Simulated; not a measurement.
## EuSi2: parallel and opposed starts

Wanted: the moments of EuSi2 and the energy of each order that was tried.

Program: an electronic-structure code. Level of theory: PBEsol; plane-wave spin-polarised DFT, collinear, default PAW files, self-consistent single point. Results are calculated unless marked as measured.

Report form: the programs' logs are mostly left out.

In doubt: couplings from runs with rigid moments are approximate, which bears on exchange couplings and what follows from them.

## Step 1: Set-up

Symmetry: I4_1/amd, No. 141, tetragonal system. The conventional cell has a = 4.304 Å, b = 4.304 Å, c = 13.650 Å, α = 90.00°, β = 90.00°, γ = 90.00°. Eu has 12 Si at 3.11 to 3.26 Å nearest. Nearest to Si lie 3 Si at 2.35 to 2.40 Å and 6 Eu at 3.11 to 3.26 Å. Farther neighbours are not listed.

## Step 2: Order 1, typed as ferro ++

The first start has every moment pointing the same way.

Contents of input.yaml:

```yaml
crystal:
  lattice:
    - [-2.152, 2.152, 6.825]
    - [2.152, -2.152, 6.825]
    - [2.152, 2.152, -6.825]
  atoms:
    - { symbol: Eu, position: [0.0, 0.0, 0.0], spin: 7.0 }
    - { symbol: Eu, position: [0.75, 0.25, 0.5], spin: 7.0 }
    - { symbol: Si, position: [0.414, 0.414, 0.0] }
    - { symbol: Si, position: [0.164, 0.664, 0.5] }
    - { symbol: Si, position: [0.336, 0.836, 0.5] }
    - { symbol: Si, position: [0.586, 0.586, 0.0] }
magnetization:
  spin_polarized: true
kpoints:
  mp_grid: { grid: [12, 12, 12] }
hamiltonian:
  xc: pbesol
scf:
  occupations: { method: fermi_dirac, width: 0.15 }
  lower_state_search: "off"
checkpoint:
  write: ground.run
  compress: false
  write_wavefunctions: false
  write_every: 100000
```

Command:

```console
$ dft run input.yaml --threads 4 --pin off --max-ram 8192MiB --backend cpu --events-out ev --progress --plain --runs-dir out
```

The job ended after 1.7 min (4 threads of Arm Neoverse V1, shared host; peak memory 1.2 GiB; 6.4 min of CPU time).

Site moment by atom:

| atom | site moment (μB) |
| --- | --- |
| Eu1 | 6.61 |
| Eu2 | 6.61 |
| Si3 | -0.02 |
| Si4 | -0.02 |
| Si5 | -0.02 |
| Si6 | -0.02 |

The run ends ferromagnetic, with moments up to 6.61 μB.

## Step 3: Start 2: antiferro +−

Now an order with opposed moments, at the same cutoff and smearing.

input.yaml, as its differences from that of step 2:

```diff
@@ -7,3 +7,3 @@
     - { symbol: Eu, position: [0.0, 0.0, 0.0], spin: 7.0 }
-    - { symbol: Eu, position: [0.75, 0.25, 0.5], spin: 7.0 }
+    - { symbol: Eu, position: [0.75, 0.25, 0.5], spin: -7.0 }
     - { symbol: Si, position: [0.414, 0.414, 0.0] }
```

It took 2.5 min on 4 threads; peak memory 1.3 GiB.

Site moment by atom:

| atom | site moment (μB) |
| --- | --- |
| Eu1 | 6.62 |
| Eu2 | -6.62 |
| Si3 | -0.01 |
| Si4 | 0.01 |
| Si5 | 0.01 |
| Si6 | -0.01 |

The run ends antiferromagnetic, with moments up to 6.62 μB, 1.39 meV an atom below the first run in free energy.

## Step 4: Start 3: antiferro q=(0,1/2,0) +−−+

Wavevectors q are in fractions of the reciprocal vectors of the first cell as typed.

This order needs a doubled cell of 12 atoms.

input.yaml, the sections that differ from step 3:

```yaml
crystal:
  lattice:
    - [-2.152, 2.152, 6.825]
    - [4.304, -4.304, 13.65]
    - [2.152, 2.152, -6.825]
  atoms:
    - { symbol: Eu, position: [0.0, 0.0, 0.0], spin: 7.0 }
    - { symbol: Eu, position: [0.0, 0.5, 0.0], spin: -7.0 }
    - { symbol: Eu, position: [0.75, 0.125, 0.5], spin: -7.0 }
    - { symbol: Eu, position: [0.75, 0.625, 0.5], spin: 7.0 }
    - { symbol: Si, position: [0.414, 0.207, 0.0] }
    - { symbol: Si, position: [0.414, 0.707, 0.0] }
    - { symbol: Si, position: [0.164, 0.332, 0.5] }
    - { symbol: Si, position: [0.164, 0.832, 0.5] }
    - { symbol: Si, position: [0.336, 0.418, 0.5] }
    - { symbol: Si, position: [0.336, 0.918, 0.5] }
    - { symbol: Si, position: [0.586, 0.293, 0.0] }
    - { symbol: Si, position: [0.586, 0.793, 0.0] }
kpoints:
  mp_grid: { grid: [12, 6, 12] }
# magnetization, hamiltonian, scf, checkpoint: as in step 3
```

Run time: 6.5 min. Hardware: 4 threads; peak memory 4.7 GiB.

The run was cut off at the time limit after its SCF loop had closed; no result of it is taken.

## Step 5: Start 4: antiferro q=(1/2,1/2,1/2) +−+−

A self-consistent run from these starting moments shows which magnetic state they lead to.

The cell is doubled to 12 atoms to hold this order.

input.yaml, the sections that differ from step 4:

```yaml
crystal:
  lattice:
    - [-4.304, 4.304, 13.65]
    - [0.0, 0.0, 13.65]
    - [0.0, 4.304, 0.0]
  atoms:
    - { symbol: Eu, position: [0.0, 0.0, 0.0], spin: 7.0 }
    - { symbol: Eu, position: [0.5, 0.0, 0.0], spin: -7.0 }
    - { symbol: Eu, position: [0.0, 0.25, 0.5], spin: 7.0 }
    - { symbol: Eu, position: [0.5, 0.25, 0.5], spin: -7.0 }
    - { symbol: Si, position: [0.0, 0.414, 0.0] }
    - { symbol: Si, position: [0.5, 0.414, 0.0] }
    - { symbol: Si, position: [0.5, 0.664, 0.5] }
    - { symbol: Si, position: [0.0, 0.664, 0.5] }
    - { symbol: Si, position: [0.5, 0.836, 0.5] }
    - { symbol: Si, position: [0.0, 0.836, 0.5] }
    - { symbol: Si, position: [0.0, 0.586, 0.0] }
    - { symbol: Si, position: [0.5, 0.586, 0.0] }
kpoints:
  mp_grid: { grid: [6, 12, 12] }
# magnetization, hamiltonian, scf, checkpoint: as in step 4
```

It took 4 min on 4 threads; peak memory 3.5 GiB; 16 min of CPU time.

The run ends antiferromagnetic, with moments up to 6.61 μB, 0.289 meV an atom above the first run in free energy.

## Step 6: Run 5 (antiferro q=(0,1/2,0) +−+−)

The density is converged from the given moments; the state reached depends on that start.

The cell is doubled to 12 atoms to hold this order.

This run holds the same structure in another cell (a 14.946 → 7.473 Å, b 13.650 → 14.946 Å, c 4.304 → 7.473 Å, α 90.0 → 146.5°, β 73.3 → 146.5°, γ 24.0 → 48.1°).

input.yaml, the sections that differ from step 5:

```yaml
crystal:
  lattice:
    - [-2.152, 2.152, 6.825]
    - [4.304, -4.304, 13.65]
    - [2.152, 2.152, -6.825]
  atoms:
    - { symbol: Eu, position: [0.0, 0.0, 0.0], spin: 7.0 }
    - { symbol: Eu, position: [0.0, 0.5, 0.0], spin: -7.0 }
    - { symbol: Eu, position: [0.75, 0.125, 0.5], spin: 7.0 }
    - { symbol: Eu, position: [0.75, 0.625, 0.5], spin: -7.0 }
    - { symbol: Si, position: [0.414, 0.207, 0.0] }
    - { symbol: Si, position: [0.414, 0.707, 0.0] }
    - { symbol: Si, position: [0.164, 0.332, 0.5] }
    - { symbol: Si, position: [0.164, 0.832, 0.5] }
    - { symbol: Si, position: [0.336, 0.418, 0.5] }
    - { symbol: Si, position: [0.336, 0.918, 0.5] }
    - { symbol: Si, position: [0.586, 0.293, 0.0] }
    - { symbol: Si, position: [0.586, 0.793, 0.0] }
kpoints:
  mp_grid: { grid: [12, 6, 12] }
# magnetization, hamiltonian, scf, checkpoint: as in step 5
```

Run time: 6.2 min. Hardware: 4 threads; peak memory 4.7 GiB.

The run ends antiferromagnetic, with moments up to 6.62 μB, 2.38 meV an atom below the first run in free energy.

## Step 7: Order 6, typed as antiferro q=(0,0,1/2) +−+−

This order needs a doubled cell of 12 atoms.

This run holds the same structure in another cell (b 14.946 → 7.473 Å, c 7.473 → 14.946 Å).

input.yaml, the sections that differ from step 6:

```yaml
crystal:
  lattice:
    - [-2.152, 2.152, 6.825]
    - [2.152, -2.152, 6.825]
    - [4.304, 4.304, -13.65]
  atoms:
    - { symbol: Eu, position: [0.0, 0.0, 0.0], spin: 7.0 }
    - { symbol: Eu, position: [0.0, 0.0, 0.5], spin: -7.0 }
    - { symbol: Eu, position: [0.75, 0.25, 0.25], spin: 7.0 }
    - { symbol: Eu, position: [0.75, 0.25, 0.75], spin: -7.0 }
    - { symbol: Si, position: [0.414, 0.414, 0.0] }
    - { symbol: Si, position: [0.414, 0.414, 0.5] }
    - { symbol: Si, position: [0.164, 0.664, 0.25] }
    - { symbol: Si, position: [0.164, 0.664, 0.75] }
    - { symbol: Si, position: [0.336, 0.836, 0.25] }
    - { symbol: Si, position: [0.336, 0.836, 0.75] }
    - { symbol: Si, position: [0.586, 0.586, 0.0] }
    - { symbol: Si, position: [0.586, 0.586, 0.5] }
kpoints:
  mp_grid: { grid: [12, 12, 6] }
# magnetization, hamiltonian, scf, checkpoint: as in step 6
```

Wall time 6.5 min (4 threads); peak memory 5.1 GiB.

The run was cut off at the time limit after its SCF loop had closed; no result of it is taken.

## Step 8: The states side by side

Lowest of the starts tried; no proof of the ground state. Ranking, by row:

| typed order | final state | order kept | energy over the lowest (meV an atom) | energy (meV a magnetic atom) | largest moment (μB) | net moment (μB a cell) | atoms |
| --- | --- | --- | --- | --- | --- | --- | --- |
| antiferro q=(0,1/2,0) +-+- | antiferromagnetic | yes | 0 | 0 | 6.622 | 0 | 12 |
| antiferro +- | antiferromagnetic | yes | 0.991 | 2.973 | 6.62 | 0 | 6 |
| ferro ++ | ferromagnetic | yes | 2.381 | 7.144 | 6.611 | 13.53 | 6 |
| antiferro q=(1/2,1/2,1/2) +-+- | antiferromagnetic | yes | 2.67 | 8.01 | 6.612 | 0 | 12 |

## Step 9: Against a Heisenberg model

Couplings from a run on the lowest state (rigid moments), the nearest shells, then any above a tenth of the largest J:

| pair | distance (Å) | mean J (meV) | range within the shell (meV) |
| --- | --- | --- | --- |
| Eu–Eu | 4.03 | 0.265 | 0.36 |
| Eu–Eu | 4.30 | -0.239 | 0.093 |
| Eu–Eu | 5.90 | -0.160 | 0.0081 |
| Eu–Eu | 6.09 | -0.334 | 0 |
| Eu–Eu | 7.30 | 0.0391 | 0.0089 |
| Eu–Eu | 7.47 | 0.126 | 0 |
| Eu–Eu | 8.48 | -0.195 | 0.0081 |
| Eu–Eu | 8.61 | 0.0178 | 0 |

With E = −Σ J e·e over ordered pairs, summed pair by pair out to 11.29 Å, the orders cost (meV a magnetic atom):

| typed order | self-consistent | from the couplings |
| --- | --- | --- |
| antiferro q=(0,1/2,0) +-+- | 0.0 | 0.0 |
| antiferro +- | 3.0 | 3.8 |
| ferro ++ | 7.1 | 6.1 |
| antiferro q=(1/2,1/2,1/2) +-+- | 8.0 | 7.9 |

## Step 10: Summary of results

| Quantity | Value |
| --- | --- |
| lowest state found | antiferromagnetic (typed antiferro q=(0,1/2,0) +−+−) |
| largest site moment in that state | 6.62 μB |
| net moment a cell in that state | 0 μB |
| next state | antiferromagnetic, 2.97 meV a magnetic atom higher |

**Reading.** Of the runs that finished, the antiferromagnetic state from the start «antiferro q=(0,1/2,0) +−+−» lies lowest, with moments up to 6.62 μB, 3.0 meV a magnetic atom below the next, another antiferromagnetic state. The moments on Eu change by no more than 1 % between the orders, so they keep their size. The couplings rank the orders as the self-consistent runs do; the largest miss is 1.04 meV, on an order at 7.14 meV. Not in the ranking, since the run did not finish: «antiferro q=(0,1/2,0) +−−+» and «antiferro q=(0,0,1/2) +−+−».

To bear in mind: Only free energies at a smearing of 0.15 eV are compared; with states at the Fermi level the differences shift at zero width. Only 4 distinct collinear end states were compared; further patterns, canted and longer-period orders are not in the ranking. The cell is a database entry; whether it is the phase that this substance takes at low temperature was not checked, so the results belong to this structure alone. The program's own search for lower states was off in the run that this rests on. Without a U the 4f levels lie too near the Fermi level, which distorts moments, couplings and any orbital moment. The 4f shell is half filled, so it carries no orbital moment to first order.

[Logs and program files are shortened in this print: banners, set-up blocks, solver, clock and traceback lines can be left out without a mark of their own.]

[Logs are printed without paths, hosts, clocks, repeated set-up lines and the standing remarks that a program may print on its own settings, such as how far it seeks lower states.]

[Hosts, paths, dates, database ids (printed as entryN), source tags and the programs' standing remarks are cut or masked in the printed files.]

[Where a cell is said to come from a database of computed structures, the database is the Materials Project.]
